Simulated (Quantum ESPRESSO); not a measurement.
# Li2O (Fm-3m): what a setting does to the phonons, part 2 of 9

Aim: how the phonons of Li2O (Fm-3m) move with one setting, and at what cost.

Quantum ESPRESSO 7.5; DFT LDA, scalar-relativistic, plane waves, PseudoDojo norm-conserving pseudopotentials.

So far. Step 2 (A first look): A gap of 4.8 eV opens on this mesh, so the crystal is taken as an insulator; the start stands at -6.4 GPa. Step 4 (Ground state): The cell stands at -0.025 GPa, close enough for phonons. The relaxed cell has a = 4.491 Å (conventional setting).

### 5. Zone-centre response

At q = 0 one unit cell holds all displacements; symmetry groups them into irreducible representations that are solved one by one. The response to a field gives ε∞ and the Born charges, which polar modes need.

File ph.in:

```
phonons
&inputph
   prefix = 'x'
   outdir = './tmp'
   fildyn = 'g.dyn'
   tr2_ph = 1.0d-18
   epsil = .true.
/
0.000000000000 0.000000000000 0.000000000000
```

Launch:

```sh
$ OMP_NUM_THREADS=1 mpirun -n 4 ph.x -nk 4 -in ph.in > ph.out
```

The program printed:

```text
[banners, grids, parts of the stress and lines that vanish by symmetry left out]
[banner, memory and clock lines left out]
Program PHONON v.7.5

     ./tmp/x.save/

     IMPORTANT: XC functional enforced from input :
     Exchange-correlation= PW
                           (   1   4   0   0   0   0   0)
     Any further DFT definition will be discarded
     Please, verify this is what you really want

     G-vector sticks info

     Reading collected, re-writing distributed wavefunctions in ./tmp/

     Number and degeneracy of irreps per q-point
       N         xq(1)         xq(2)         xq(3)   N irreps
       1   0.000000000   0.000000000   0.000000000       3
        3   3   3

     Calculation of q =    0.0000000   0.0000000   0.0000000

     phonons

     bravais-lattice index     =            0
     lattice parameter (alat)  =       6.0010  a.u.
     unit-cell volume          =     152.8140 (a.u.)^3
     number of atoms/cell      =            3
     number of atomic types    =            2
     kinetic-energy cut-off    =      84.0000  Ry
     charge density cut-off    =     336.0000  Ry
     convergence threshold     =      1.0E-18
     beta                      =       0.7000
     number of iterations used =            4
     Exchange-correlation= PW
                           (   1   4   0   0   0   0   0)

     celldm(1)=    6.00103  celldm(2)=    0.00000  celldm(3)=    0.00000
     celldm(4)=    0.00000  celldm(5)=    0.00000  celldm(6)=    0.00000

     crystal axes: (cart. coord. in units of alat)
               a(1) = ( -0.7071  0.0000  0.7071 )
               a(2) = (  0.0000  0.7071  0.7071 )
               a(3) = ( -0.7071  0.7071  0.0000 )

     reciprocal axes: (cart. coord. in units 2 pi/alat)
               b(1) = ( -0.7071 -0.7071  0.7071 )
               b(2) = (  0.7071  0.7071  0.7071 )
               b(3) = ( -0.7071  0.7071 -0.7071 )

     Atoms inside the unit cell:

     Cartesian axes

     site n.  atom      mass           positions (alat units)
        1  Li      6.9400   tau(    1) = (   -1.06066    1.06066    1.06066  )
        2  Li      6.9400   tau(    2) = (   -0.35355    0.35355    0.35355  )
        3  O      15.9990   tau(    3) = (    0.00000    0.00000    0.00000  )

     Computing dynamical matrix for
                    q = (   0.0000000   0.0000000   0.0000000 )

     49 Sym.Ops. (with q -> -q+G )

     G cutoff =  306.5009  (  16049 G-vectors)     FFT grid: ( 36, 36, 36)
     number of k points=    72
                       cart. coord. in units 2pi/alat
        k(    1) = (   0.0000000   0.0000000   0.0000000), wk =   0.0011574
        k(    2) = (  -0.0589256   0.0589256  -0.0589256), wk =   0.0092593
        k(    3) = (  -0.1178511   0.1178511  -0.1178511), wk =   0.0092593
        [... further k-points left out ...]

     PseudoPot. # 1 for Li read from file:
     ./pseudo/Li.upf
     Pseudo is Norm-conserving, Zval =  3.0
     Using radial grid of 1944 points,  4 beta functions with:
                l(1) =   0
                l(2) =   0
                l(3) =   1
                l(4) =   1

     PseudoPot. # 2 for O  read from file:
     ./pseudo/O.upf
     Pseudo is Norm-conserving + core correction, Zval =  6.0
     Using radial grid of  926 points,  5 beta functions with:
                l(1) =   0
                l(2) =   0
                l(3) =   1
                l(4) =   1
                l(5) =   2

     Mode symmetry, O_h (m-3m)  point group:

     Electric field:
     Dielectric constant
     Born effective charges as d Force / d E

     Atomic displacements:
     There are    3 irreducible representations

     Representation     1      3 modes -  To be done

     Representation     2      3 modes -  To be done

     Representation     3      3 modes -  To be done

     Alpha used in Ewald sum =   2.8000

     Electric Fields Calculation

      iter #   1   av.it.:   6.0
      thresh= 1.000E-02 alpha_mix =  0.700 |ddv_scf|^2 =  2.949E-08

      iter #   2   av.it.:  10.5
      thresh= 1.717E-05 alpha_mix =  0.700 |ddv_scf|^2 =  2.836E-10

      iter #   3   av.it.:  10.9
      thresh= 1.684E-06 alpha_mix =  0.700 |ddv_scf|^2 =  1.891E-11

      iter #   4   av.it.:  10.9
      thresh= 4.348E-07 alpha_mix =  0.700 |ddv_scf|^2 =  3.322E-13

      iter #   5   av.it.:  10.5
      thresh= 5.764E-08 alpha_mix =  0.700 |ddv_scf|^2 =  1.990E-16

      iter #   6   av.it.:  10.7
      thresh= 1.411E-09 alpha_mix =  0.700 |ddv_scf|^2 =  5.888E-19

     End of electric fields calculation

          Dielectric constant in cartesian axis

          (       2.897449219      -0.000000000      -0.000000000 )
          (      -0.000000000       2.897449219       0.000000000 )
          (      -0.000000000       0.000000000       2.897449219 )

          Effective charges (d Force / dE) in cartesian axis without acoustic sum rule applied (asr)

           atom    1  Li    Mean Z*:        0.88896
      Ex  (        0.88896       -0.00000       -0.00000 )
      Ey  (       -0.00000        0.88896        0.00000 )
      Ez  (       -0.00000        0.00000        0.88896 )
           atom    2  Li    Mean Z*:        0.88896
      Ex  (        0.88896       -0.00000       -0.00000 )
      Ey  (       -0.00000        0.88896        0.00000 )
      Ez  (       -0.00000        0.00000        0.88896 )
           atom    3  O     Mean Z*:       -1.77785
      Ex  (       -1.77785       -0.00000       -0.00000 )
      Ey  (       -0.00000       -1.77785        0.00000 )
      Ez  (       -0.00000        0.00000       -1.77785 )

          Effective charges Sum: Mean:        0.00007
              0.00007       -0.00000       -0.00000
             -0.00000        0.00007        0.00000
             -0.00000        0.00000        0.00007

          Effective charges (d Force / dE) in cartesian axis with asr applied:
           atom    1  Li    Mean Z*:        0.88894
      E*x (        0.88894        0.00000        0.00000 )
      E*y (        0.00000        0.88894       -0.00000 )
      E*z (        0.00000       -0.00000        0.88894 )
           atom    2  Li    Mean Z*:        0.88894
      E*x (        0.88894        0.00000        0.00000 )
      E*y (        0.00000        0.88894       -0.00000 )
      E*z (        0.00000       -0.00000        0.88894 )
           atom    3  O     Mean Z*:       -1.77788
      E*x (       -1.77788       -0.00000       -0.00000 )
      E*y (       -0.00000       -1.77788        0.00000 )
      E*z (       -0.00000        0.00000       -1.77788 )

     Representation #   1 modes #   1   2   3

     Self-consistent Calculation

      iter #   1   av.it.:   5.5
      thresh= 1.000E-02 alpha_mix =  0.700 |ddv_scf|^2 =  2.093E-07

      iter #   2   av.it.:  10.6
      thresh= 4.575E-05 alpha_mix =  0.700 |ddv_scf|^2 =  4.821E-09

      iter #   3   av.it.:  10.7
      thresh= 6.943E-06 alpha_mix =  0.700 |ddv_scf|^2 =  1.093E-11

      iter #   4   av.it.:  10.8
      thresh= 3.306E-07 alpha_mix =  0.700 |ddv_scf|^2 =  2.910E-14

      iter #   5   av.it.:  10.5
      thresh= 1.706E-08 alpha_mix =  0.700 |ddv_scf|^2 =  3.188E-16

      iter #   6   av.it.:  10.5
      thresh= 1.785E-09 alpha_mix =  0.700 |ddv_scf|^2 =  5.177E-18

      iter #   7   av.it.:  11.2
      thresh= 2.275E-10 alpha_mix =  0.700 |ddv_scf|^2 =  3.124E-21

     End of self-consistent calculation

     Convergence has been achieved

     Representation #   2 modes #   4   5   6

     Self-consistent Calculation

      iter #   1   av.it.:   6.9
      thresh= 1.000E-02 alpha_mix =  0.700 |ddv_scf|^2 =  1.035E-06

[...]
End of self-consistent calculation

     Convergence has been achieved

     Representation #   3 modes #   7   8   9

     Self-consistent Calculation

      iter #   1   av.it.:   5.2
      thresh= 1.000E-02 alpha_mix =  0.700 |ddv_scf|^2 =  1.216E-07

      iter #   2   av.it.:  10.9
      thresh= 3.488E-05 alpha_mix =  0.700 |ddv_scf|^2 =  4.118E-09

      iter #   3   av.it.:  11.0
      thresh= 6.417E-06 alpha_mix =  0.700 |ddv_scf|^2 =  1.407E-11

      iter #   4   av.it.:  11.6
      thresh= 3.750E-07 alpha_mix =  0.700 |ddv_scf|^2 =  3.230E-13

      iter #   5   av.it.:  11.0
      thresh= 5.683E-08 alpha_mix =  0.700 |ddv_scf|^2 =  2.433E-15

      iter #   6   av.it.:  11.3
      thresh= 4.932E-09 alpha_mix =  0.700 |ddv_scf|^2 =  6.958E-18

      iter #   7   av.it.:  11.4
      thresh= 2.638E-10 alpha_mix =  0.700 |ddv_scf|^2 =  3.996E-19

     End of self-consistent calculation

     Convergence has been achieved

     Number of q in the star =    1
     List of q in the star:
          1   0.000000000   0.000000000   0.000000000

          Dielectric constant in cartesian axis

          (       2.897449219      -0.000000000      -0.000000000 )
          (      -0.000000000       2.897449219       0.000000000 )
          (      -0.000000000       0.000000000       2.897449219 )

          Effective charges (d Force / dE) in cartesian axis without acoustic sum rule applied (asr)

           atom    1  Li    Mean Z*:        0.88896
      Ex  (        0.88896       -0.00000       -0.00000 )
      Ey  (       -0.00000        0.88896        0.00000 )
      Ez  (       -0.00000        0.00000        0.88896 )
           atom    2  Li    Mean Z*:        0.88896
      Ex  (        0.88896       -0.00000       -0.00000 )
      Ey  (       -0.00000        0.88896        0.00000 )
      Ez  (       -0.00000        0.00000        0.88896 )
           atom    3  O     Mean Z*:       -1.77785
      Ex  (       -1.77785       -0.00000       -0.00000 )
      Ey  (       -0.00000       -1.77785        0.00000 )
      Ez  (       -0.00000        0.00000       -1.77785 )

          Effective charges Sum: Mean:        0.00007
              0.00007       -0.00000       -0.00000
             -0.00000        0.00007        0.00000
             -0.00000        0.00000        0.00007

          Effective charges (d Force / dE) in cartesian axis with asr applied:
           atom    1  Li    Mean Z*:        0.88894
      E*x (        0.88894        0.00000        0.00000 )
      E*y (        0.00000        0.88894       -0.00000 )
      E*z (        0.00000       -0.00000        0.88894 )
           atom    2  Li    Mean Z*:        0.88894
      E*x (        0.88894        0.00000        0.00000 )
      E*y (        0.00000        0.88894       -0.00000 )
      E*z (        0.00000       -0.00000        0.88894 )
           atom    3  O     Mean Z*:       -1.77788
      E*x (       -1.77788       -0.00000       -0.00000 )
      E*y (       -0.00000       -1.77788        0.00000 )
      E*z (       -0.00000        0.00000       -1.77788 )

     Diagonalizing the dynamical matrix

     q = (    0.000000000   0.000000000   0.000000000 )

 **************************************************************************
     freq (    1) =       0.074879 [THz] =       2.497679 [cm-1]
     freq (    2) =       0.074879 [THz] =       2.497679 [cm-1]
     freq (    3) =       0.074879 [THz] =       2.497679 [cm-1]
     freq (    4) =      14.423261 [THz] =     481.108212 [cm-1]
     freq (    5) =      14.423261 [THz] =     481.108212 [cm-1]
     freq (    6) =      14.423261 [THz] =     481.108212 [cm-1]
     freq (    7) =      16.873934 [THz] =     562.853848 [cm-1]
     freq (    8) =      16.873934 [THz] =     562.853848 [cm-1]
     freq (    9) =      16.873934 [THz] =     562.853848 [cm-1]
 **************************************************************************

     Mode symmetry, O_h (m-3m)  point group:

     freq (   1-   3) =          2.5  [cm-1]   --> T_1u G_15  G_4- I
     freq (   4-   6) =        481.1  [cm-1]   --> T_1u G_15  G_4- I
     freq (   7-   9) =        562.9  [cm-1]   --> T_2g G_25' G_5+ R
```

Wall time 82 s (4 MPI ranks of Intel Xeon at 2.70GHz, shared host); 5.4 min of CPU time.

This step gave:

```yaml
miss_of_the_charge_sum_rule: 7.00e-5 e
largest_acoustic_frequency_at_the_zone_centre_before_the_sum_rule: 2.5 cm⁻¹
highest_optical_zone_centre_mode_no_lo_to_term: 562.9 cm⁻¹
lowest_optical_zone_centre_mode: 481.1 cm⁻¹
mean_high_frequency_dielectric_constant: 2.897
largest_born_charge_in_size_third_of_the_trace: 1.778 e
```

Born charge (rows field, columns displacement), before the sum rule (e), principal values of the symmetric part by kind of site:

| atom | atoms with these values | low | middle | high | mean |
| --- | --- | --- | --- | --- | --- |
| Li1 | 2 | 0.89 | 0.89 | 0.89 | 0.89 |
| O3 | 1 | -1.78 | -1.78 | -1.78 | -1.78 |

In full for Li1:

```
0.89 0.00 0.00
0.00 0.89 0.00
0.00 0.00 0.89
```

High-frequency dielectric tensor:

```
2.90 0.00 0.00
0.00 2.90 0.00
0.00 0.00 2.90
```

The acoustic modes at Γ come out as far as 2.5 cm⁻¹ from zero, where they should vanish, a small numerical error; the Born charges miss their sum rule by 7.0e-5 e, which is good.

### 6. Modes with the sum rule

A rigid shift of the crystal must cost nothing, but grids and finite bases break this; the acoustic sum rule is imposed before the matrix is diagonalised again. With Born charges the intensities follow, and the static dielectric tensor.

File dynmat.in:

```
&input
   fildyn = 'g.dyn'
   asr = 'simple'
   fileig = 'dynmat.eig'
   lperm = .true.
/
```

Launch:

```sh
$ dynmat.x -in dynmat.in > dynmat.out
```

The program printed:

```text
[banner, memory and clock lines left out]
Program DYNMAT v.7.5

     Reading Dynamical Matrix from file g.dyn
     ...Force constants read
     ...epsilon and Z* read
     A direction for q was not specified:TO-LO splitting will be absent

     Polarizability (A^3 units)
     multiply by 0.612564 for Clausius-Mossotti correction
         3.419220   -0.000000   -0.000000
        -0.000000    3.419220    0.000000
        -0.000000    0.000000    3.419220

     IR activities are in (D/A)^2/amu units

# mode   [cm-1]    [THz]      IR
    1     -0.00   -0.0000    0.0000
    2     -0.00   -0.0000    0.0000
    3     -0.00   -0.0000    0.0000
    4    481.10   14.4230    9.8119
    5    481.10   14.4230    9.8119
    6    481.10   14.4230    9.8119
    7    562.84   16.8736    0.0000
    8    562.84   16.8736    0.0000
    9    562.84   16.8736    0.0000

Electronic dielectric permittivity tensor (relative, adimensional)
         2.897449   -0.000000   -0.000000
        -0.000000    2.897449    0.000000
        -0.000000    0.000000    2.897449

 ... with zone-center polar mode contributions
         6.890173   -0.000000   -0.000000
        -0.000000    6.890173    0.000000
        -0.000000    0.000000    6.890173

[end of the log left out, with the tail of the file of modes that dynmat.x writes under the same name]
```

Run time: 0.63 s. Hardware: 1 thread.

Numbers from this step:

| Quantity | Value |
| --- | --- |
| highest optical zone-centre mode (no LO-TO term) | 562.8 cm⁻¹ |
| mean static dielectric constant | 6.890 |

Unit eigenvectors of the mass-weighted matrix after the sum rule; no LO-TO term. Modes at Γ, with each element's share of the kinetic energy:

| mode | frequency (cm⁻¹) | symmetry | Li % | O % |
| --- | --- | --- | --- | --- |
| 1 | 0.0 | acoustic | 46 | 54 |
| 2 | 0.0 | acoustic | 46 | 54 |
| 3 | 0.0 | acoustic | 46 | 54 |
| 4 | 481.1 | T1u | 54 | 46 |
| 5 | 481.1 | T1u | 54 | 46 |
| 6 | 481.1 | T1u | 54 | 46 |
| 7 | 562.8 | T2g | 100 | 0 |
| 8 | 562.8 | T2g | 100 | 0 |
| 9 | 562.8 | T2g | 100 | 0 |

Displacements in mode 6 (481.1 cm⁻¹), the largest set to 1:
```
Li1  0.00 -1.00  0.00
Li2  0.00 -1.00  0.00
O3   0.00  0.87  0.00
```

Displacements in mode 7 (562.8 cm⁻¹), the largest set to 1:
```
Li1  0.07  1.00 -0.23
Li2 -0.07 -1.00  0.23
O3   0.00  0.00  0.00
```

Degenerate modes summed, no LO-TO term. Lines of the infrared spectrum (strongest = 100):

| position (cm⁻¹) | lines merged | label | IR intensity, relative |
| --- | --- | --- | --- |
| 481 | 3 | T1u | 100 |
| 563 | 3 | T2g | 0.0 |

Static dielectric tensor (ions relaxed, fixed cell):

```
6.89 0.00 0.00
0.00 6.89 0.00
0.00 0.00 6.89
```

The rule moves no optical mode by more than 0.1 cm⁻¹.

### 7. The LO-TO splitting (1 0 0)

A longitudinal polar mode sets up a macroscopic field that stiffens it; the term hangs on the direction from which q goes to zero.

File dynmat.in:

```
&input
   fildyn = 'g.dyn'
   asr = 'simple'
   fileig = 'dynmat.eig'
   q(1) = 1.0
   q(2) = 0.0
   q(3) = 0.0
/
```

Launch:

```sh
$ dynmat.x -in dynmat.in > dynmat.out
```

The program printed:

```text
[banner, memory and clock lines left out]
Program DYNMAT v.7.5

     Reading Dynamical Matrix from file g.dyn
     ...Force constants read
     ...epsilon and Z* read

     Polarizability (A^3 units)
     multiply by 0.612564 for Clausius-Mossotti correction
         3.419220   -0.000000   -0.000000
        -0.000000    3.419220    0.000000
        -0.000000    0.000000    3.419220

     IR activities are in (D/A)^2/amu units

# mode   [cm-1]    [THz]      IR
    1     -0.00   -0.0000    0.0000
    2     -0.00   -0.0000    0.0000
    3      0.00    0.0000    0.0000
    4    481.10   14.4230    9.8119
    5    481.10   14.4230    9.8119
    6    562.84   16.8736    0.0000
    7    562.84   16.8736    0.0000
    8    562.84   16.8736    0.0000
    9    741.90   22.2415    9.8119

[end of the log left out, with the tail of the file of modes that dynmat.x writes under the same name]
```

Run time: 0.64 s. Hardware: 1 thread.

Read from the output:

| Property | Result |
| --- | --- |
| highest mode moved by the LO-TO term | 741.9 cm⁻¹ |

Zone-centre frequencies as printed; negative means imaginary. Modes:

| mode | frequency (cm⁻¹) |
| --- | --- |
| 1 | 0 |
| 2 | 0 |
| 3 | 0 |
| 4 | 481.1 |
| 5 | 481.1 |
| 6 | 562.8 |
| 7 | 562.8 |
| 8 | 562.8 |
| 9 | 741.9 |

The field moves one mode, from 481 to 742 cm⁻¹; the others stay.

### 8. Self-consistent run for the response, cutoff 29 Ry

Energy, stress and frequencies converge at unlike rates, so the cutoff is scanned on the frequencies themselves.

File scf.in:

```
&control
   calculation = 'scf'
   prefix = 'x'
   outdir = './tmp'
   pseudo_dir = './pseudo'
   tprnfor = .true.
   tstress = .true.
/
&system
   ibrav = 0
   nat = 3
   ntyp = 2
   ecutwfc = 29.0
   occupations = 'fixed'
   nbnd = 8
/
&electrons
   conv_thr = 1.0d-12
   mixing_beta = 0.7
   electron_maxstep = 100
/
ATOMIC_SPECIES
 Li      6.9400  Li.upf
 O      15.9990  O.upf
CELL_PARAMETERS angstrom
    -2.245495710    0.000000000    2.245495710
     0.000000000    2.245495710    2.245495710
    -2.245495710    2.245495710    0.000000000
ATOMIC_POSITIONS crystal
 Li     0.750000000   0.750000000   0.750000000
 Li     0.250000000   0.250000000   0.250000000
 O      0.000000000   0.000000000   0.000000000
K_POINTS automatic
 12 12 12 0 0 0
```

Launch:

```sh
$ OMP_NUM_THREADS=1 mpirun -n 4 pw.x -nk 4 -in scf.in > scf.out
```

The program printed:

```text
[banners, grids, parts of the stress and lines that vanish by symmetry left out]
[banner, memory and clock lines left out]
Program PWSCF v.7.5

[...]
kinetic-energy cutoff     =      29.0000  Ry
     charge density cutoff     =     116.0000  Ry
     scf convergence threshold =      1.0E-12
[...]
Exchange-correlation= SLA  PW   NOGX NOGC
                           (   1   4   0   0   0   0   0)
[...]
48 Sym. Ops., with inversion, found
[...]
number of k points=    72
[...]
End of self-consistent calculation
[...]
highest occupied, lowest unoccupied level (ev):     3.4560    8.0617
!    total energy              =     -60.47813102 Ry
[...]
convergence has been achieved in  12 iterations
[...]
atom    1 type  1   force =    -0.00000000   -0.00000000   -0.00000000
     atom    2 type  1   force =    -0.00000000   -0.00000000    0.00000000
     atom    3 type  2   force =     0.00000000    0.00000000    0.00000000
     Total force =     0.000000     Total SCF correction =     0.000000
[...]
total   stress  (Ry/bohr**3)                   (kbar)     P=    -2737.93
[...]
XML data file, charge density, pseudopotentials, collected wavefunctions
```

It took 2.5 s on 4 MPI ranks; 8.9 s of CPU time.

[end of part 2 of 9]

[Host names and launcher messages were left out of these logs when they were recorded.]

[Logs are printed without paths, hosts, clocks, repeated set-up lines and the standing remarks that a program may print on its own settings, such as how far it seeks lower states.]

[Hosts, paths, dates, database ids (printed as entryN), source tags and the programs' standing remarks are cut or masked in the printed files.]
